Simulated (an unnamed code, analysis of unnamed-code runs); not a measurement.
# MgH2 (P4_2/mnm), nudged elastic band: V_H hop (2.7 Å) (q = 0), part 3 of 4

How high is the barrier when H changes place in MgH2 (P4_2/mnm)? The case: V_H hop (2.7 Å), charge 0, in a cell of 72 host atoms with 1 H taken out.

unnamed code; plane-wave PAW DFT, PBEsol; nudged elastic band between two relaxed defect structures.

So far: The structure; Relaxation of the start point, charge 0; Relaxation of the end point, charge 0.

## 4. Nudged elastic band, charge 0

5 movable images are laid between the ends on a pair-potential path, which keeps atoms from colliding in the first guess. Each image feels the true force across the path and a spring force along it. The highest image is set to climb to the top of the path.

This step: plane-wave PAW DFT, PBEsol; nudged elastic band between two relaxed defect structures.

File q0_M1.neb/input.yaml:

```yaml
crystal:
  lattice:
    - [8.95437031, 0.0, 0.0]
    - [0.0, 8.95437031, 0.0]
    - [0.0, 0.0, 9.0232221]
  atoms:
    - { symbol: Mg, position: [0.24918064, 0.25060927, 0.16646173] }
    - { symbol: Mg, position: [0.00042962, 0.00048194, -2.384e-05] }
    - { symbol: H, position: [0.34759254, 0.34813718, -2.861e-05] }
    - { symbol: H, position: [0.40194438, 0.0988683, 0.16658647] }
    - { symbol: H, position: [0.15216786, 0.15267384, -0.00023162] }
    - { symbol: H, position: [0.09689447, 0.40287584, 0.16629911] }
    - { symbol: Mg, position: [0.24967149, 0.25257446, 0.49986995] }
    - { symbol: Mg, position: [0.00044557, 0.00039092, 0.33356611] }
    - { symbol: H, position: [0.34572307, 0.35087303, 0.33273129] }
    - { symbol: H, position: [0.40176916, 0.09960328, 0.49957196] }
    - { symbol: H, position: [0.15244246, 0.15291625, 0.3335607] }
    - { symbol: H, position: [0.09563388, 0.40252987, 0.49991147] }
    - { symbol: Mg, position: [0.24931929, 0.25058845, 0.83325488] }
    - { symbol: Mg, position: [0.00022674, 0.0002666, 0.66640535] }
    - { symbol: H, position: [0.34642869, 0.35014942, 0.66709203] }
    - { symbol: H, position: [0.40203078, 0.09889236, 0.83295016] }
    - { symbol: H, position: [0.15249777, 0.15262892, 0.6660829] }
    - { symbol: H, position: [0.09685045, 0.40272896, 0.83313107] }
    - { symbol: Mg, position: [0.25028003, 0.75029624, 0.16635237] }
    - { symbol: Mg, position: [-0.00046819, 0.50104177, -0.00025534] }
    - { symbol: H, position: [0.34724905, 0.84897711, -0.00027729] }
    - { symbol: H, position: [0.40243079, 0.59880659, 0.16501391] }
    - { symbol: H, position: [0.15191842, 0.65299978, -0.00026326] }
    - { symbol: H, position: [0.09799551, 0.90274677, 0.16691885] }
    - { symbol: Mg, position: [0.25108164, 0.74969638, 0.49974647] }
    - { symbol: Mg, position: [-0.00055791, 0.50099206, 0.33310109] }
    - { symbol: H, position: [0.34892906, 0.84731027, 0.33337068] }
    - { symbol: H, position: [0.15379589, 0.65127373, 0.33330044] }
    - { symbol: H, position: [0.09858341, 0.90188361, 0.49999131] }
    - { symbol: Mg, position: [0.25017133, 0.75018021, 0.83311508] }
    - { symbol: Mg, position: [-0.00070983, 0.50115875, 0.66653073] }
    - { symbol: H, position: [0.34906406, 0.84721652, 0.6663235] }
    - { symbol: H, position: [0.40221861, 0.5984444, 0.8343617] }
    - { symbol: H, position: [0.15369679, 0.65134527, 0.66602486] }
    - { symbol: H, position: [0.09767588, 0.90243865, 0.8330271] }
    - { symbol: Mg, position: [0.75016995, 0.25034103, 0.16664916] }
    - { symbol: Mg, position: [0.49947481, 0.00106082, -0.00019743] }
    - { symbol: H, position: [0.84719386, 0.34874709, -0.00010079] }
    - { symbol: H, position: [0.90282742, 0.09868804, 0.16677649] }
    - { symbol: H, position: [0.65223012, 0.15300783, -7.347e-05] }
    - { symbol: H, position: [0.59776686, 0.40283896, 0.16642692] }
    - { symbol: Mg, position: [0.74987477, 0.2509736, 0.49995117] }
    - { symbol: Mg, position: [0.49972437, 0.00112292, 0.3330747] }
    - { symbol: H, position: [0.84693344, 0.34913146, 0.33339425] }
    - { symbol: H, position: [0.90247552, 0.09866217, 0.49999904] }
    - { symbol: H, position: [0.6516768, 0.15366381, 0.33341837] }
    - { symbol: H, position: [0.59489185, 0.40544547, 0.49974063] }
    - { symbol: Mg, position: [0.75018191, 0.25029428, 0.83325059] }
    - { symbol: Mg, position: [0.49952486, 0.00136404, 0.66637872] }
    - { symbol: H, position: [0.84664857, 0.34939006, 0.6665973] }
    - { symbol: H, position: [0.90245129, 0.09829424, 0.83324841] }
    - { symbol: H, position: [0.65199046, 0.15336237, 0.66634288] }
    - { symbol: H, position: [0.59762412, 0.4025276, 0.83320682] }
    - { symbol: Mg, position: [0.75017964, 0.7515448, 0.16631934] }
    - { symbol: Mg, position: [0.50016254, 0.50042024, -0.00025615] }
    - { symbol: H, position: [0.84776941, 0.84919612, -8.502e-05] }
    - { symbol: H, position: [0.90222935, 0.59920057, 0.16659037] }
    - { symbol: H, position: [0.65236181, 0.65318263, -0.0002956] }
    - { symbol: H, position: [0.59766324, 0.90359387, 0.1663589] }
    - { symbol: Mg, position: [0.74805856, 0.75087047, 0.49977342] }
    - { symbol: Mg, position: [0.49959992, 0.50112918, 0.33114313] }
    - { symbol: H, position: [0.84753014, 0.84878716, 0.33364118] }
    - { symbol: H, position: [0.9013724, 0.59918434, 0.49979438] }
    - { symbol: H, position: [0.65060049, 0.65426154, 0.33235564] }
    - { symbol: H, position: [0.59786624, 0.90458927, 0.49980091] }
    - { symbol: Mg, position: [0.74994012, 0.75168317, 0.83329523] }
    - { symbol: Mg, position: [0.49967431, 0.50096681, 0.66835943] }
    - { symbol: H, position: [0.84758091, 0.84836094, 0.66613933] }
    - { symbol: H, position: [0.90221047, 0.59937036, 0.83309322] }
    - { symbol: H, position: [0.65057338, 0.65425873, 0.66699898] }
    - { symbol: H, position: [0.59754862, 0.903744, 0.83317578] }
basis:
  ecutwfc: 420
  xc_grid: 2
hamiltonian:
  xc: pbesol
kpoints:
  mp_grid: { grid: [1, 1, 1], shift: [0.25, 0.25, 0.25] }
magnetization:
  spin_polarized: true
  initial_magnetization: 1
  spin_locking: { lock_magnetization: hard }
scf:
  occupations: { method: fixed }
  max_iter: 100
output:
  forces: true
neb:
  images: 5
  f_tol: 0.04
  climbing: true
  initial_path: idpp
  max_iterations: 45
  order_check: false
  final_atoms:
    - { symbol: Mg, position: [0.25003745, 0.25098124, 0.16651283] }
    - { symbol: Mg, position: [-0.00034445, 0.00145269, 5.837e-05] }
[... 22 atom lines left out ...]
    - { symbol: Mg, position: [0.24977533, 0.75069575, 0.49794719] }
[... 1 atom line left out ...]
    - { symbol: H, position: [0.34736233, 0.84864747, 0.33246094] }
    - { symbol: H, position: [0.15200689, 0.65290365, 0.33291594] }
    - { symbol: H, position: [0.09939854, 0.90450214, 0.49946041] }
    - { symbol: Mg, position: [0.24975478, 0.75068504, 0.83534736] }
[... 1 atom line left out ...]
    - { symbol: H, position: [0.40383066, 0.60061427, 0.49950987] }
    - { symbol: H, position: [0.40345759, 0.60025003, 0.83375906] }
    - { symbol: H, position: [0.15466631, 0.65557726, 0.66643517] }
[... 14 atom lines left out ...]
    - { symbol: Mg, position: [0.49839948, -0.00042839, 0.66666122] }
[... 15 atom lines left out ...]
    - { symbol: H, position: [0.59595293, 0.90123854, 0.5001904] }
[... 1 atom line left out ...]
    - { symbol: Mg, position: [0.50006189, 0.5022697, 0.6665974] }
[... 2 atom lines left out ...]
    - { symbol: H, position: [0.65432694, 0.65196191, 0.6665298] }
    - { symbol: H, position: [0.59617827, 0.90180576, 0.83308545] }
```

The run is started by

```bash
> dft run input.yaml --threads 4 --pin off --max-ram 7536MiB --backend cpu --events-out ev --progress --plain --runs-dir out
```

Numbers of over 12 decimals in the logs are rounded to 6 here.

Output:

```text
[...]
Warning: neb: disabling space-group detection — the band's intermediate images generally break the endpoint symmetry, so the full k-mesh is solved, and no spatial operation symmetrises the density, except that a semilocal band can use its path's symmetry [...]
[...]
parallel-image band execution: 2 concurrent image workers
NEB image 0
Crystal: 71 atoms, lattice volume = 723.489 Å³
Basis set: ecut = 420 eV, 14111 PW (Γ), exchange–correlation on 120×120×128 points (8 copies of the dense FFT grid, shifted against one another)
Bands: 215, of which v1, the nominal top of the filled ones, is band 144 counted from 1 (143 counted from 0)
Symmetry: 1 space group operations
k-points: 1
[...]
Starting moments: Σ|m| = 1 μB on 71 of 71 sites
[...]
SCF iter   1: F=—  HF=-46651.205894 eV  |F-HF|=—  |Δ(HF+E_count)|=         —  Δρ=3.94e-2 (↑3.91e-2 ↓3.94e-2)  dr2=4.01e1  dr2_m=4.87e-2  M=1.000 μB ∫|m|=1.014 μB  β_m=0.30  ethr=3.10e-3  ⟨swp⟩=4.0  Hψ=1410  notcnv=0  defer=132
[...]
SCF iter   8: F=-46636.491658 eV  HF=-46636.491658 eV  |F-HF|=5.43e-9  |Δ(HF+E_count)|=   9.38e-8  Δρ=7.27e-7 (↑7.27e-7 ↓7.25e-7)  dr2=1.42e-8  dr2_m=9.05e-11  M=1.000 μB ∫|m|=1.035 μB  ethr=3.48e-11  ⟨swp⟩=4.5  Hψ=1092  notcnv=0
SCF 1 converged in 8 iterations: F = -46636.491658 eV  dr2 = 1.42e-8
[...]
NSCF: frozen V_eff on 1 k-points
NEB image 6
SCF iter   1: F=—  HF=-46651.217092 eV  |F-HF|=—  |Δ(HF+E_count)|=         —  Δρ=3.94e-2 (↑3.91e-2 ↓3.94e-2)  dr2=4.01e1  dr2_m=4.72e-2  M=1.000 μB ∫|m|=1.012 μB  β_m=0.30  ethr=3.10e-3  ⟨swp⟩=4.0  Hψ=1413  notcnv=0  defer=132
[...]
SCF iter   8: F=-46636.494467 eV  HF=-46636.494467 eV  |F-HF|=5.75e-9  |Δ(HF+E_count)|=   1.02e-7  Δρ=7.20e-7 (↑7.20e-7 ↓6.67e-7)  dr2=1.50e-8  dr2_m=1.05e-10  M=1.000 μB ∫|m|=1.037 μB  ethr=3.48e-11  ⟨swp⟩=4.5  Hψ=1092  notcnv=0
SCF 2 converged in 8 iterations: F = -46636.494467 eV  dr2 = 1.50e-8
[...]
NEB end point (image 0): max|allowed force component| = 7.241e-3 eV/Å (the criterion of neb.relax_end_points is 1.000e-2)
NEB end point (image 6): max|allowed force component| = 1.102e-2 eV/Å (the criterion of neb.relax_end_points is 1.000e-2)
NEB image 1
SCF iter   1: F=—  HF=-46651.014327 eV  |F-HF|=—  |Δ(HF+E_count)|=         —  Δρ=3.94e-2 (↑3.91e-2 ↓3.94e-2)  dr2=4.01e1  dr2_m=4.61e-2  M=1.000 μB ∫|m|=1.013 μB  β_m=0.30  ethr=3.10e-3  ⟨swp⟩=4.0  Hψ=1192  notcnv=0  defer=132
[...]
SCF iter   8: F=-46636.259628 eV  HF=-46636.259628 eV  |F-HF|=5.33e-9  |Δ(HF+E_count)|=   4.94e-8  Δρ=7.81e-7 (↑7.81e-7 ↓7.64e-7)  dr2=2.06e-8  dr2_m=1.70e-10  M=1.000 μB ∫|m|=1.040 μB  ethr=3.48e-11  ⟨swp⟩=4.5  Hψ=1096  notcnv=0
SCF 3 converged in 8 iterations: F = -46636.259628 eV  dr2 = 2.06e-8
NEB image 2
SCF iter   1: F=—  HF=-46650.678882 eV  |F-HF|=—  |Δ(HF+E_count)|=         —  Δρ=3.94e-2 (↑3.91e-2 ↓3.94e-2)  dr2=4.03e1  dr2_m=3.84e-2  M=1.000 μB ∫|m|=1.011 μB  β_m=0.30  ethr=3.10e-3  ⟨swp⟩=4.0  Hψ=1192  notcnv=0  defer=132
[...]
SCF iter   9: F=-46635.798414 eV  HF=-46635.798414 eV  |F-HF|=3.86e-10  |Δ(HF+E_count)|=   3.52e-9  Δρ=2.38e-7 (↑2.38e-7 ↓1.68e-7)  dr2=1.50e-9  dr2_m=7.56e-11  M=1.000 μB ∫|m|=1.062 μB  ethr=8.54e-12  ⟨swp⟩=1.0  Hψ=1024  notcnv=0
SCF 4 converged in 9 iterations: F = -46635.798414 eV  dr2 = 1.50e-9
NEB image 3
SCF iter   1: F=—  HF=-46650.459322 eV  |F-HF|=—  |Δ(HF+E_count)|=         —  Δρ=3.94e-2 (↑3.91e-2 ↓3.94e-2)  dr2=4.05e1  dr2_m=2.98e-2  M=1.000 μB ∫|m|=1.010 μB  β_m=0.30  ethr=3.10e-3  ⟨swp⟩=4.0  Hψ=1184  notcnv=0  defer=132
[...]
SCF iter   9: F=-46635.474249 eV  HF=-46635.474249 eV  |F-HF|=2.41e-9  |Δ(HF+E_count)|=  6.91e-10  Δρ=3.35e-7 (↑3.35e-7 ↓2.81e-7)  dr2=4.57e-9  dr2_m=8.94e-11  M=1.000 μB ∫|m|=1.093 μB  ethr=2.60e-11  ⟨swp⟩=2.0  Hψ=877  notcnv=0
SCF 5 converged in 9 iterations: F = -46635.474249 eV  dr2 = 4.57e-9
NEB image 4
SCF iter   1: F=—  HF=-46650.608949 eV  |F-HF|=—  |Δ(HF+E_count)|=         —  Δρ=3.94e-2 (↑3.91e-2 ↓3.94e-2)  dr2=4.04e1  dr2_m=3.67e-2  M=1.000 μB ∫|m|=1.010 μB  β_m=0.30  ethr=3.10e-3  ⟨swp⟩=4.0  Hψ=1182  notcnv=0  defer=132
[...]
SCF iter   9: F=-46635.708657 eV  HF=-46635.708657 eV  |F-HF|=2.91e-11  |Δ(HF+E_count)|=   4.77e-9  Δρ=1.78e-7 (↑1.78e-7 ↓1.75e-7)  dr2=8.30e-10  dr2_m=4.60e-11  M=1.000 μB ∫|m|=1.063 μB  ethr=8.64e-12  ⟨swp⟩=1.0  Hψ=1023  notcnv=0
SCF 6 converged in 9 iterations: F = -46635.708657 eV  dr2 = 8.30e-10
NEB image 5
SCF iter   1: F=—  HF=-46650.963647 eV  |F-HF|=—  |Δ(HF+E_count)|=         —  Δρ=3.94e-2 (↑3.91e-2 ↓3.94e-2)  dr2=4.02e1  dr2_m=4.41e-2  M=1.000 μB ∫|m|=1.011 μB  β_m=0.30  ethr=3.10e-3  ⟨swp⟩=4.0  Hψ=1182  notcnv=0  defer=132
[...]
SCF iter   8: F=-46636.204295 eV  HF=-46636.204295 eV  |F-HF|=3.54e-9  |Δ(HF+E_count)|=   6.04e-8  Δρ=7.72e-7 (↑7.72e-7 ↓7.50e-7)  dr2=2.01e-8  dr2_m=1.34e-10  M=1.000 μB ∫|m|=1.041 μB  ethr=3.48e-11  ⟨swp⟩=4.5  Hψ=1098  notcnv=0
SCF 7 converged in 8 iterations: F = -46636.204295 eV  dr2 = 2.01e-8
NEB iter   1: max|band force component| = 1.020e0 eV/Å  barrier→ = 1.0174 eV  barrier← = 1.0202 eV  Δτ_max = 0.2000 Å  (59 SCF iters)
  M     (μB):  +1.0000  +1.0000  +1.0000  +1.0000  +1.0000  +1.0000  +1.0000
  M_abs (μB):   1.0346   1.0400   1.0621   1.0933   1.0624   1.0410   1.0362
NEB image 1
[...]
Starting moments: Σ|m| = 1 μB on 71 of 71 sites; this step starts from the density that it was given
[...]
SCF iter   7: F=-46636.342199 eV  HF=-46636.342199 eV  |F-HF|=2.70e-9  |Δ(HF+E_count)|=   1.24e-8  Δρ=4.43e-7 (↑4.43e-7 ↓4.39e-7)  dr2=3.74e-9  dr2_m=2.82e-10  M=1.000 μB ∫|m|=1.037 μB  ethr=2.17e-11  ⟨swp⟩=1.5  Hψ=1024  notcnv=0
SCF 8 converged in 7 iterations: F = -46636.342199 eV  dr2 = 3.74e-9
NEB image 2
[...]
SCF iter   7: F=-46635.993521 eV  HF=-46635.993521 eV  |F-HF|=1.08e-9  |Δ(HF+E_count)|=   1.52e-8  Δρ=5.00e-7 (↑5.00e-7 ↓4.85e-7)  dr2=5.11e-9  dr2_m=2.43e-10  M=1.000 μB ∫|m|=1.054 μB  ethr=3.37e-11  ⟨swp⟩=1.5  Hψ=1024  notcnv=0
SCF 9 converged in 7 iterations: F = -46635.993521 eV  dr2 = 5.11e-9
NEB image 3
[...]
SCF iter   8: F=-46635.680420 eV  HF=-46635.680420 eV  |F-HF|=2.18e-11  |Δ(HF+E_count)|=   2.87e-9  Δρ=1.21e-7 (↑1.15e-7 ↓1.21e-7)  dr2=2.87e-10  dr2_m=1.48e-11  M=1.000 μB ∫|m|=1.087 μB  ethr=2.13e-12  ⟨swp⟩=1.0  Hψ=1023  notcnv=0
SCF 10 converged in 8 iterations: F = -46635.680420 eV  dr2 = 2.87e-10
NEB image 4
[...]
NEB image 6, for a test of the images' electronic states
[...]
SCF iter   7: F=-46636.494467 eV  HF=-46636.494467 eV  |F-HF|=2.98e-9  |Δ(HF+E_count)|=   1.23e-8  Δρ=3.42e-7 (↑3.42e-7 ↓3.18e-7)  dr2=2.05e-9  dr2_m=2.23e-10  M=1.000 μB ∫|m|=1.037 μB  ethr=1.79e-11  ⟨swp⟩=1.5  Hψ=1024  notcnv=0
SCF 37 converged in 7 iterations: F = -46636.494467 eV  dr2 = 2.05e-9
SCF converged after 5 iterations
Stability checked in part: among states of this total moment a probe did not find this state unstable; a lower state of another moment was not looked for (fixed_total_moment; see scf.lower_state_search)
Magnetization: 1.0000 μB (144.0000 up, 143.0000 down)
Absolute magnetization: 1.0847 μB (∫|ρ↑−ρ↓|, with the PAW one-centre terms)
[...]
Per-site moments (μB) at R_I (Å): [(0.000527199, 0.793957), (0.00132113, 0.792259), (0.000172568, 0.797844), [... 68 left out ...]
Free energy (F): -46635.782222 eV
[...]
Internal energy: -46635.782222 eV  (E = F + TS)
E sigma→0 (E₀):  -46635.782222 eV
Fermi energy:    4.633453 (↑ 4.633453, ↓ 1.989030) eV
[...]
--- Forces (eV/Å), atoms counted from 1 ---
  atom   1  Mg     0.00011349    -0.00139125    -0.00026980
  atom   2  Mg     0.00108178    -0.00252698     0.00156395
  [... 22 atoms left out ...]
  atom  25  Mg     0.00314116    -0.00292641     0.00300135
  [... 1 atom left out ...]
  atom  27  H     -0.00161900     0.00037548    -0.00075675
  [... 2 atoms left out ...]
  atom  30  Mg     0.00348637    -0.00109188    -0.00405653
  [... 1 atom left out ...]
  atom  32  H     -0.00039205     0.00032035     0.00055323
  atom  33  H     -0.00218112    -0.00042588    -0.00116331
  atom  34  H     -0.00103644     0.00008571    -0.00004523
  [... 14 atoms left out ...]
  atom  49  Mg    -0.00096406     0.00085038    -0.00051480
  [... 15 atoms left out ...]
  atom  65  H      0.00039812     0.00092519    -0.00057120
  [... 1 atom left out ...]
  atom  67  Mg     0.00215926    -0.00184170     0.00114686
  [... 2 atoms left out ...]
  atom  70  H     -0.00026609     0.00137001    -0.00089675
  [... 1 atom left out ...]
  max |Σ_I F_I| component: 2.04e-6 eV/Å
--- Band table (eV) ---
[...]
this run last wrote the band of iteration 7 to <dir>; this run last wrote the band within `neb.f_tol` of iteration 5 to <dir>
--- NEB band (7 images, 7 band iterations, 213 SCF iterations, 30 more in tests of the images' electronic states and relaxations of end points) ---
  forward barrier  = 0.709437 eV
  backward barrier = 0.712245 eV
  climbing image's point = of an order that was not read
  energies are F+E_penalty+E_count in eV, relative to image 0
  image     s (Å)  Δ vs image 0  max|band force component| (eV/Å)     M (μB)  M_abs (μB)
      0    0.0000      0.000000                                 —    +1.0000      1.0346
      1    0.5209      0.095051                          1.010e-2    +1.0000      1.0380
      2    1.0418      0.435543                          1.699e-2    +1.0000      1.0572
  *   3    1.5626      0.709437                          4.009e-3    +1.0000      1.0847
      4    2.0664      0.494897                          7.603e-3    +1.0000      1.0525
      5    2.5702      0.133217                          5.504e-3    +1.0000      1.0392
      6    3.0739     -0.002808                                 —    +1.0000      1.0362
  climbing-image geometry (image 3):
  cell:  # Å, volume = 723.4887 Å³
    - [8.95437031, 0.0, 0.0]
    - [0.0, 8.95437031, 0.0]
    - [0.0, 0.0, 9.0232221]
  atoms:
    - { symbol: Mg, position: [0.250361, 0.250708, 0.166651] }
    - { symbol: Mg, position: [0.001987, 0.001407, -3.0030389084168823e-5] }
    - { symbol: H, position: [0.349322, 0.347184, 0.000776] }
    - { symbol: H, position: [0.401363, 0.097605, 0.166562] }
    - { symbol: H, position: [0.153252, 0.153475, -0.000611] }
    - { symbol: H, position: [0.096807, 0.401121, 0.165907] }
    - { symbol: Mg, position: [0.251087, 0.252394, 0.500895] }
    - { symbol: Mg, position: [-0.002074, 0.004322, 0.333236] }
    - { symbol: H, position: [0.345587, 0.354819, 0.334868] }
    - { symbol: H, position: [0.398141, 0.092886, 0.501311] }
    - { symbol: H, position: [0.152819, 0.154190, 0.333600] }
    - { symbol: H, position: [0.095807, 0.401814, 0.499123] }
    - { symbol: Mg, position: [0.252481, 0.251569, 0.832603] }
    - { symbol: Mg, position: [-0.000841, 0.004829, 0.667829] }
    - { symbol: H, position: [0.346114, 0.355901, 0.665669] }
    - { symbol: H, position: [0.399124, 0.092362, 0.828406] }
    - { symbol: H, position: [0.150878, 0.156519, 0.666570] }
    - { symbol: H, position: [0.098142, 0.402560, 0.833058] }
    - { symbol: Mg, position: [0.250213, 0.750003, 0.163826] }
    - { symbol: Mg, position: [-0.000657, 0.499381, -0.000385] }
    - { symbol: H, position: [0.346615, 0.847868, -0.001576] }
    - { symbol: H, position: [0.404062, 0.598222, 0.165675] }
    - { symbol: H, position: [0.149883, 0.653788, -0.000928] }
    - { symbol: H, position: [0.097237, 0.903245, 0.168861] }
    - { symbol: Mg, position: [0.236799, 0.750379, 0.494693] }
    - { symbol: Mg, position: [-0.002175, 0.497314, 0.332428] }
    - { symbol: H, position: [0.346116, 0.845507, 0.331320] }
    - { symbol: H, position: [0.154219, 0.646287, 0.329899] }
    - { symbol: H, position: [0.097263, 0.908290, 0.499870] }
    - { symbol: Mg, position: [0.250275, 0.747849, 0.831145] }
    - { symbol: Mg, position: [-0.001332, 0.498665, 0.666397] }
    - { symbol: H, position: [0.412993, 0.719357, 0.596973] }
    - { symbol: H, position: [0.399070, 0.597329, 0.843369] }
    - { symbol: H, position: [0.146799, 0.656514, 0.666201] }
    - { symbol: H, position: [0.101340, 0.906292, 0.832557] }
    - { symbol: Mg, position: [0.748748, 0.248877, 0.166120] }
    - { symbol: Mg, position: [0.498032, -0.000544, -0.001622] }
    - { symbol: H, position: [0.845069, 0.348444, -0.000704] }
    - { symbol: H, position: [0.901581, 0.099184, 0.166034] }
    - { symbol: H, position: [0.648444, 0.153471, -0.000306] }
    - { symbol: H, position: [0.598282, 0.401483, 0.165354] }
    - { symbol: Mg, position: [0.743432, 0.251123, 0.500991] }
    - { symbol: Mg, position: [0.498086, -0.001900, 0.332385] }
    - { symbol: H, position: [0.842808, 0.348994, 0.334068] }
    - { symbol: H, position: [0.899337, 0.100476, 0.499888] }
    - { symbol: H, position: [0.646405, 0.156050, 0.333255] }
    - { symbol: H, position: [0.589502, 0.411926, 0.502402] }
    - { symbol: Mg, position: [0.745253, 0.250796, 0.832346] }
    - { symbol: Mg, position: [0.500015, -0.010122, 0.664210] }
    - { symbol: H, position: [0.844295, 0.348633, 0.665715] }
    - { symbol: H, position: [0.900201, 0.099902, 0.834852] }
    - { symbol: H, position: [0.647899, 0.149926, 0.666331] }
    - { symbol: H, position: [0.594103, 0.403699, 0.829429] }
    - { symbol: Mg, position: [0.751455, 0.751791, 0.166691] }
    - { symbol: Mg, position: [0.502786, 0.499185, -0.000527] }
    - { symbol: H, position: [0.850014, 0.849312, 0.001060] }
    - { symbol: H, position: [0.902279, 0.597738, 0.166781] }
    - { symbol: H, position: [0.655650, 0.651705, 0.000302] }
    - { symbol: H, position: [0.598358, 0.903665, 0.165646] }
    - { symbol: Mg, position: [0.751967, 0.751150, 0.501051] }
    - { symbol: Mg, position: [0.504423, 0.500100, 0.328458] }
    - { symbol: H, position: [0.849091, 0.848536, 0.333653] }
    - { symbol: H, position: [0.905135, 0.600014, 0.498360] }
    - { symbol: H, position: [0.651125, 0.655195, 0.333596] }
    - { symbol: H, position: [0.604945, 0.907038, 0.496601] }
    - { symbol: Mg, position: [0.754813, 0.751063, 0.834650] }
    - { symbol: Mg, position: [0.494043, 0.517909, 0.669027] }
    - { symbol: H, position: [0.851465, 0.849762, 0.667432] }
    - { symbol: H, position: [0.904254, 0.597772, 0.833647] }
    - { symbol: H, position: [0.664372, 0.649568, 0.669705] }
    - { symbol: H, position: [0.597928, 0.899437, 0.833640] }
```

The job ended after 7.1 min (4 threads of Arm Neoverse V2, shared host; peak memory 3.2 GiB; 25 min of CPU time).

Images along the path:

```
image  path (Å)  energy (eV)     H32: x, y, z (Å)
    0     0.000       0.0000  3.126, 7.586, 6.012
    1     0.521       0.0950  3.378, 7.242, 5.904
    2     1.042       0.4355  3.583, 6.846, 5.675
    3     1.563       0.7094  3.698, 6.441, 5.387
    4     2.066       0.4949  3.760, 6.079, 5.054
    5     2.570       0.1332  3.763, 5.732, 4.714
    6     3.074      -0.0028  3.616, 5.378, 4.507
```

Read from the output:

- free energy: -46635.7822 eV
- total moment: 1 μB
- integral of the absolute spin density: 1.085 μB
- spin contamination: 0.004789
- barrier forward: 0.7094 eV
- barrier backward: 0.7122 eV
- end less start: -0.002808 eV
- hop length: 2.717 Å

[end of part 3 of 4]

[Logs are printed without paths, hosts, clocks, repeated set-up lines and the standing remarks that a program may print on its own settings, such as how far it seeks lower states.]

[Hosts, paths, dates, database ids (printed as entryN), source tags and the programs' standing remarks are cut or masked in the printed files.]
